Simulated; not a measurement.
# SiC (P6_3mc): Si_i (6-fold void), q = +3, part 2 of 2

Wanted: the geometry of Si_i (6-fold void) at charge +3 in SiC (P6_3mc), and the states that it brings. We take a cell of 108 host atoms with 1 Si put in.

Plane-wave PAW DFT, r2SCAN; relaxation and single points of a defect supercell at fixed charge in a uniform background.

So far: Starting point; Relaxation, r2SCAN.

## Step 3: Levels and charges at this geometry

Level of this step: plane-wave PAW DFT, r2SCAN; single point of a charged defect supercell on the structure relaxed with r2SCAN; PAW set soft_1.

The relaxed structure is kept and the sampling changed to a 2×2×2 shifted mesh. This run also reports how far each state near the gap is spread, and the spin density at the nuclei.

The sampling is now a 2×2×2 shifted mesh.

Contents of qp3_M1.point/input.yaml:

```yaml
crystal:
  checkpoint: "../qp3_M1.relax.run"
  host: checkpoint
total_charge: 3
basis:
  ecutwfc: 500
  xc_grid: 2
hamiltonian:
  xc: r2scan
  pseudopotentials: { kind: paw, paw: { folder: soft_1 } }
kpoints:
  mp_grid: { grid: [2, 2, 2], shift: [0.5, 0.5, 0.5] }
magnetization:
  spin_polarized: true
  initial_magnetization: 1
  spin_locking: { lock_magnetization: hard }
scf:
  occupations: { method: fermi_dirac, width: 0.01 }
  max_iter: 80
output:
  forces: true
  eigenvalues: true
  charged_corrections:
    epsilon: [7.09, 7.09, 7.35]
    static_epsilon: [10.43, 10.43, 10.95]
    defect_position: [0.111111, 0.222222, 0.437048]
  eigenstates: { localisation: true }
  populations: true
  efg: {}
  band_densities: [{ bands: [v1, v1] }, { bands: [c1, c1] }]
  write_density: true
  write_potential: true
  volumetric_format: npy
checkpoint:
  read: "../qp3_M1.relax.run"
  write: "../qp3_M1.point.run"
  compress: false
  write_wavefunctions: false
  write_every: 100000
```

Started as:

```bash
$ dft run input.yaml --threads 4 --pin off --max-ram 15073MiB --backend cpu --events-out ev --progress --plain --runs-dir out
```

Numbers of over 12 decimals in the logs are rounded to 6 here.

The program printed:

```text
[...]
crystal.checkpoint: the structure is that of <dir>, a `relax` run, at its step 7: its result, under r2scan at a charge of 3 e; 109 atoms read, 0 with a starting moment; crystal.structure_sha256 for this input is
[...]
Crystal: 109 atoms, lattice volume = 1116.095 Å³
Basis set: ecut = 500 eV, 28399 PW (Γ), exchange–correlation on 144×144×240 points (8 copies of the dense FFT grid, shifted against one another)
Bands: 326, of which v1, the nominal top of the filled ones, is band 217 counted from 1 (216 counted from 0)
Symmetry: 1 space group operations
[...]
k-points: 4 of 8 (time reversal used)
[...]
Stability of the state it starts from, as read at its close in the collinear treatment: not read, because the mixer in use, unlike msr1, does not test its closes by its own steps (another_mixer); its run was given moments
Starting moments: Σ|m| = 1 μB on 109 of 109 sites; this step starts from the density that it was given
[...]
SCF iter  10: F=-48795.742684 eV  HF=-48795.742684 eV  |F-HF|=2.95e-9  |Δ(HF+E_count)|=   1.14e-9  Δρ=6.72e-7 (↑6.63e-7 ↓6.72e-7)  dr2=1.33e-8  dr2_τ=7.06e-11  dr2_m=2.84e-10  M=1.000 μB ∫|m|=1.150 μB  ethr=1.24e-11  ⟨swp⟩=7.5  Hψ=12686  notcnv=0
SCF 1 converged in 10 iterations: F = -48795.742684 eV  dr2 = 1.33e-8
[...]
this state was not tested for a lower state beside it, because the mixer in use, unlike msr1, does not test its closes by its own steps (another_mixer; see scf.mixing.algorithm and scf.lower_state_search)
SCF converged after 10 iterations
Magnetization: 1.0000 μB (217.0000 up, 216.0000 down)
Absolute magnetization: 1.1523 μB (∫|ρ↑−ρ↓|, with the PAW one-centre terms)
[...]
Per-site moments (μB) at R_I (Å): [(6.831378514910747e-5, 0.773849), (0.00018051, 0.745616), (0.00255904, 0.772206), [... 106 left out ...]
Free energy (F): -48795.742684 eV
[...]
Internal energy: -48795.742684 eV  (E = F + TS)
E sigma→0 (E₀):  -48795.742684 eV
Fermi energy:    10.621878 (↑ 11.050479, ↓ 10.367949) eV
[...]
--- Forces (eV/Å), atoms counted from 1 ---
  atom   1  Si     0.04310442    -0.02200324     0.02832747
  atom   2  Si     0.03500296    -0.01829994    -0.01443319
  [... 2 atoms left out ...]
  atom   5  Si     0.06772309     0.01465946     0.02741814
  [... 2 atoms left out ...]
  atom   8  C      0.01495046     0.16471465     0.05880617
  [... 2 atoms left out ...]
  atom  11  C     -0.05198624     0.02263328    -0.02025186
  [... 5 atoms left out ...]
  atom  17  Si     0.05783636    -0.03856754     0.01045057
  [... 2 atoms left out ...]
  atom  20  C      0.13975284    -0.08173538    -0.01416954
  [... 2 atoms left out ...]
  atom  23  C     -0.02341313    -0.01943784    -0.05431279
  [... 29 atoms left out ...]
  atom  53  Si     0.02352686    -0.07094348     0.01878124
  [... 2 atoms left out ...]
  atom  56  C     -0.12726255    -0.08668319     0.06600688
  [... 26 atoms left out ...]
  atom  83  C     -0.00154485     0.03156935    -0.05200907
  [... 25 atoms left out ...]
  atom 109  Si     0.01532957    -0.01505116    -0.04075478
  max |Σ_I F_I| component: 1.46e-2 eV/Å
--- PAW observables at the nuclei: V_zz in 10²¹ V/m², potentials from the cell's mean, atoms counted from 1 ---
  [... 8 lines on atoms farther from the defect left out ...]
  atom   5  Si V_zz =    +5.908521   η = 0.5861   by run symmetry: allowed
            electrostatic potential = -1360.923502 V   contact ρ = 12851.378407 e/Å³   contact ρ_s (e/Å³): all electrons +0.332508, valence +0.341858
  [... 4 lines on atoms farther from the defect left out ...]
  atom   8  C  V_zz =    -0.146323   η = 0.9473   by run symmetry: allowed
[...]
atom  11  C  V_zz =    -0.529633   η = 0.1837   by run symmetry: allowed
[...]
atom  17  Si V_zz =    +5.932412   η = 0.5927   by run symmetry: allowed
[...]
atom  20  C  V_zz =    -0.143588   η = 0.7037   by run symmetry: allowed
[...]
atom  23  C  V_zz =    -0.509936   η = 0.0646   by run symmetry: allowed
[...]
atom  53  Si V_zz =    +5.930624   η = 0.5816   by run symmetry: allowed
[...]
atom  56  C  V_zz =    -0.145480   η = 0.8897   by run symmetry: allowed
[...]
atom  83  C  V_zz =    -0.510193   η = 0.0705   by run symmetry: allowed
[...]
atom 109  Si V_zz =    -1.580342   η = 0.0533   by run symmetry: allowed
[...]
F Makov-Payne    = n/a  (the rows are of the electrons' constant alone; dft place-levels tells what screens the charge)
[...]
--- Band table (eV; the first three rows and the last of 8) ---
[...]
[... further k-points left out ...]
--- Löwdin populations: 109 sites ---
  site symbol       q [e]    m [muB]
     0     Si      2.9102     0.0004
     1     Si      2.8958    -0.0006
  [... 2 atoms left out ...]
     4     Si      2.9415     0.0084
  [... 2 atoms left out ...]
     7      C      4.9124     0.0367
  [... 2 atoms left out ...]
    10      C      4.9339     0.0423
  [... 5 atoms left out ...]
    16     Si      2.9400     0.0076
  [... 2 atoms left out ...]
    19      C      4.9114     0.0377
  [... 2 atoms left out ...]
    22      C      4.9345     0.0427
  [... 29 atoms left out ...]
    52     Si      2.9413     0.0084
  [... 2 atoms left out ...]
    55      C      4.9124     0.0368
  [... 26 atoms left out ...]
    82      C      4.9344     0.0429
  [... 25 atoms left out ...]
   108     Si      3.0126     0.4094
  spilling = 0.010596 (of n_electrons = 433.000000)
--- Band densities, each state counted as filled ---
  window                                       electrons  max residual (eV)  cut levels
  bands: [v1, v1]                    1.000000 + 1.000000             2.3e-4           0
  bands: [c1, c1]                    1.000000 + 1.000000             2.1e-4           0
```

The job ended after 8.1 min (4 threads of Arm Neoverse V2, shared host; peak memory 9.2 GiB).

Under r2SCAN at a 2×2×2 shifted mesh the largest force component on this structure is 0.16 eV/Å, so it isn't at rest in these settings.

States next to the filling edge at the first k-point, on the run's own zero (eigenstates.tsv). The participation number counts the atoms that a state is spread over, of 109; bands count from 0.

```csv
spin,band,energy (eV),occupation,participation,largest share on,share
down,210,8.975,1.00,49.9,C91,0.04
down,211,8.981,1.00,49.1,C79,0.04
down,212,9.140,1.00,64.2,C19,0.04
down,213,9.162,1.00,64.1,C43,0.03
down,214,9.291,1.00,69.8,C79,0.03
down,215,9.426,1.00,48.6,C43,0.04
down,216,11.158,0.00,13.9,Si109,0.23
down,217,12.165,0.00,61.2,Si2,0.04
down,218,12.295,0.00,58.0,Si74,0.04
down,219,12.496,0.00,62.1,Si5,0.04
down,220,12.685,0.00,80.0,Si17,0.03
up,211,8.976,1.00,48.8,C79,0.04
up,212,9.131,1.00,64.1,C19,0.04
up,213,9.155,1.00,64.1,C43,0.04
up,214,9.283,1.00,69.9,C79,0.03
up,215,9.423,1.00,47.8,C43,0.04
up,216,10.220,1.00,12.7,Si109,0.24
up,217,12.141,0.00,60.2,Si2,0.04
up,218,12.265,0.00,58.8,Si74,0.04
up,219,12.470,0.00,61.3,Si5,0.04
up,220,12.660,0.00,77.8,Si17,0.04
up,221,12.922,0.00,83.9,Si14,0.03
```

Under r2SCAN at the first k-point of a 2×2×2 shifted mesh, the highest filled state is spin up, spread over 13 of 109 atoms, and the lowest empty one, 0.94 eV above it, is spin down, spread over 14 of 109 atoms.

Valence electrons by atom (Löwdin), nearest atoms first, with the excess over far atoms of the same element, which can also hold differences between inequivalent host sites (the log counts sites from 0):

```csv
atom,distance from the centre (Å),electrons,excess
Si109,0.36,3.013,0.094
C8,1.98,4.912,-0.054
C56,1.98,4.912,-0.054
C20,2.00,4.911,-0.055
Si5,2.14,2.941,0.023
Si53,2.14,2.941,0.022
Si17,2.16,2.940,0.021
C11,2.41,4.934,-0.032
```

The largest moments in the atoms' spheres: Si109 0.12, C83 0.03, C23 0.03, C11 0.03, C20 0.02, C56 0.02 μB.

Isotropic hyperfine couplings from the contact spin densities (Fermi contact term with core polarisation, no dipolar part), the largest:

```csv
atom,isotope,distance from the centre (Å),contact spin density (e/Å³),A (MHz)
Si109,29Si,0.36,8.17,-1076.1
Si53,29Si,2.14,0.333,-43.8
Si5,29Si,2.14,0.333,-43.8
Si17,29Si,2.16,0.295,-38.9
C107,13C,3.93,0.168,28.0
C59,13C,3.93,0.167,27.9
C95,13C,3.94,0.164,27.3
C83,13C,2.43,0.153,25.4
C11,13C,2.41,0.152,25.4
C23,13C,2.43,0.152,25.3
```

Spin density in the ac plane at fractional y = 0.222, through the centre, with atoms of Si and C within 0.45 Å of it.

Ten even steps from '_' (0.00 e/Å³) to '@' (0.22 e/Å³), each cell a mean:
```
____________________________________________________
____________________________________________________
____________________________________________________
____________________________________________________
____________________________________________________
____________________________________________________
____________________________________________________
____________________________________________________
____________________________________________________
____________________________________________________
____________________________________________________
__..::::..__________________________________________
..++@@@@##::________________________________________
..--====--..________________________________________
____________________________________________________
____________________________________________________
____________________________________________________
____________________________________________________
____________________________________________________
____________________________________________________
____________________________________________________
____________________________________________________
____________________________________________________
____________________________________________________
```
Columns run along a (9.2 Å), rows up along c (15.1 Å). Atoms in or near the plane, at fractional coordinates: Si at (0.11, 0.83), Si at (0.11, 0.16), C at (0.11, 0.71), C at (0.11, 0.04), Si at (0.44, 0.83), Si at (0.45, 0.16), C at (0.45, 0.71), C at (0.44, 0.04), Si at (0.78, 0.83), Si at (0.78, 0.16), C at (0.78, 0.71), C at (0.78, 0.04), Si at (0.11, 0.41).

Electrostatic potential energy in the ac plane at fractional y = 0.222, through the centre, with atoms of Si and C within 0.45 Å of it. With pseudopotentials it is smooth inside the atoms' cores, unlike the true potential.

Values in eV, 13 rows by 16 columns, each cell a mean:
```
 10  11  11  10   6   8  11  11  11   7   7  11  11  11   8   6
  3  -9  -9   5  10   7  -7  -9  -1  10   9  -2  -9  -6   8  10
  1 -12 -12   3  11   6 -11 -11  -5  10  10  -6 -10 -10   8  11
  6 -19 -17   7   8   8 -11 -22   0   9   9  -2 -22  -9   9   8
  8   4   5   7   2   6   6   3   8   3   4   8   3   7   5   2
 11  13  12  10   7   9  12  13  12   9   9  12  13  12   8   7
  6   4   5   6   3   5  10  11   9   2   2   9  11  10   5   2
 -8 -19 -21  -3   8  10  12  12  12   9   9  12  12  12  10   7
  5   0   0   5   2   5  10  11   8   1   2   9  11   9   4   3
 10   9   9  10   9   9   9   9  10   9  10  10   9   9   9   9
 -3 -15 -15   0   9   5 -15 -13  -8   8   8 -11 -12 -14   6   9
  5 -10  -9   7  12   9  -6 -12   1  11  10  -1 -12  -4  10  12
  4 -22 -19   5   4   6 -13 -24  -1   5   5  -4 -24 -10   7   4
```
Columns run along a (9.2 Å; values clipped at the 3rd and 97th percentile), rows up along c (15.1 Å). Atoms in or near the plane, at fractional coordinates: Si at (0.11, 0.83), Si at (0.11, 0.16), C at (0.11, 0.71), C at (0.11, 0.04), Si at (0.44, 0.83), Si at (0.45, 0.16), C at (0.45, 0.71), C at (0.44, 0.04), Si at (0.78, 0.83), Si at (0.78, 0.16), C at (0.78, 0.71), C at (0.78, 0.04), Si at (0.11, 0.41).

Valence density in the ac plane at fractional y = 0.222, through the centre, with atoms of Si and C within 0.45 Å of it. It is the smooth field of the valence electrons, not physical close to the nuclei.

Values in e/Å³, 13 rows by 16 columns, each cell a mean:
```
0.2 0.2 0.2 0.2 0.2 0.2 0.2 0.2 0.2 0.2 0.2 0.2 0.2 0.2 0.2 0.2
0.4 0.2 0.3 0.4 0.5 0.4 0.3 0.2 0.4 0.4 0.5 0.4 0.2 0.3 0.4 0.5
0.3 0.4 0.4 0.3 0.2 0.3 0.4 0.4 0.3 0.2 0.2 0.4 0.4 0.4 0.3 0.2
0.6 1.4 1.4 0.6 0.2 0.4 1.2 1.5 0.8 0.3 0.3 0.9 1.5 1.1 0.4 0.2
0.4 0.6 0.5 0.3 0.3 0.3 0.5 0.6 0.4 0.3 0.3 0.4 0.6 0.5 0.3 0.3
0.2 0.1 0.1 0.3 0.5 0.4 0.1 0.1 0.2 0.5 0.4 0.2 0.1 0.1 0.4 0.5
0.4 0.3 0.3 0.4 0.5 0.4 0.1 0.1 0.2 0.5 0.5 0.2 0.1 0.1 0.4 0.5
0.5 0.3 0.3 0.5 0.4 0.2 0.1 0.1 0.2 0.4 0.3 0.1 0.1 0.1 0.2 0.4
0.4 0.2 0.2 0.4 0.6 0.4 0.1 0.1 0.2 0.6 0.5 0.2 0.1 0.2 0.4 0.6
0.2 0.1 0.1 0.2 0.3 0.2 0.1 0.1 0.2 0.3 0.3 0.2 0.1 0.2 0.2 0.3
0.4 0.2 0.3 0.4 0.4 0.4 0.3 0.2 0.4 0.5 0.5 0.4 0.2 0.3 0.5 0.4
0.3 0.7 0.7 0.3 0.1 0.2 0.6 0.8 0.4 0.2 0.2 0.4 0.8 0.5 0.2 0.1
0.7 1.4 1.4 0.6 0.3 0.5 1.2 1.5 0.9 0.3 0.4 1.0 1.5 1.2 0.4 0.3
```
Columns run along a (9.2 Å), rows up along c (15.1 Å). Atoms in or near the plane, at fractional coordinates: Si at (0.11, 0.83), Si at (0.11, 0.16), C at (0.11, 0.71), C at (0.11, 0.04), Si at (0.44, 0.83), Si at (0.45, 0.16), C at (0.45, 0.71), C at (0.44, 0.04), Si at (0.78, 0.83), Si at (0.78, 0.16), C at (0.78, 0.71), C at (0.78, 0.04), Si at (0.11, 0.41).

From the caveats of place-levels on the r2SCAN run of this state at a 2×2×2 shifted mesh, each cut to its opening words:

- charge +3 (1 μB): it parts from the run at its places by a charge that spreads by about 2.4 Å along one vector (1.4 Å or more is wide), by its potential at epsilon [7.09, 7.09, [...]
- charge +3 (1 μB): its sublattices stand up to 0.0495 Å off the host's, which by the two runs' forces adds about +0.01 eV to its energy against the host's, and moves the band [...]
- charge +3 (1 μB): flagged: stability check not made

## Step 4: What came out

```yaml
charge: +3
total_moment: 1.00 μB, locked in the input
energy_gained_in_the_first_finished_relaxation_of_this_state_as_set_up: 9.34 eV, from the start as set up
largest_displacement_from_the_places_given_at_the_start: 0.36 Å
neighbours_of_si109: C 1.84, C 1.84, C 1.84, Si 2.35, Si 2.35, Si 2.36, Si 2.37, Si 2.37, Si 2.37 Å
correction_by_place_levels_image_charge_and_alignment_r2scan: 1.93 eV
highest_filled_state_at_the_first_k_point: spin up, spread over 13 of 109 atoms
lowest_empty_state_at_the_first_k_point: 0.94 eV above it, spin down, spread over 14 of 109 atoms
```

In words: At charge +3 the cell relaxes by 9.34 eV from its start (a figure that depends in part on that start) in its first finished relaxation; after the last one (r2SCAN) atoms stand up to 0.36 Å from the places given at the start; at the first k-point the highest filled state is spread over 13 of 109 atoms and the lowest empty one lies 0.94 eV above it. place-levels (r2SCAN) holds charge +3 at 1 μB, and puts (+4/+3) at -0.19 eV (with band filling) and (+3/+2) at 0.46 eV above the valence top, with a gap of 2.37 eV. The energy fell by 9.342 eV from the randomly displaced start; against the sites as typed, Si109 ends farthest off, by 0.36 Å, once the mean shift is taken out. Against a neutral run at the same places, place-levels reads the difference in charge as wide (2.36 Å where it is widest against the cell, wide from 1.39 Å); the carrier so read can be that of either run. What this leaves open: r2SCAN makes the gap too small and tends to spread out bound carriers; force components of up to 0.16 eV/Å remain in a run at the final settings.

[Logs are printed without paths, hosts, clocks, repeated set-up lines and the standing remarks that a program may print on its own settings, such as how far it seeks lower states.]

[Hosts, paths, dates, database ids (printed as entryN), source tags and the programs' standing remarks are cut or masked in the printed files.]

[A defect's name tells the site on which it was built; relaxed atoms can leave that site.]

[For some hosts the program warned that the k-mesh of the response run may be too coarse for force constants and the static dielectric constant; such warnings are not shown here.]
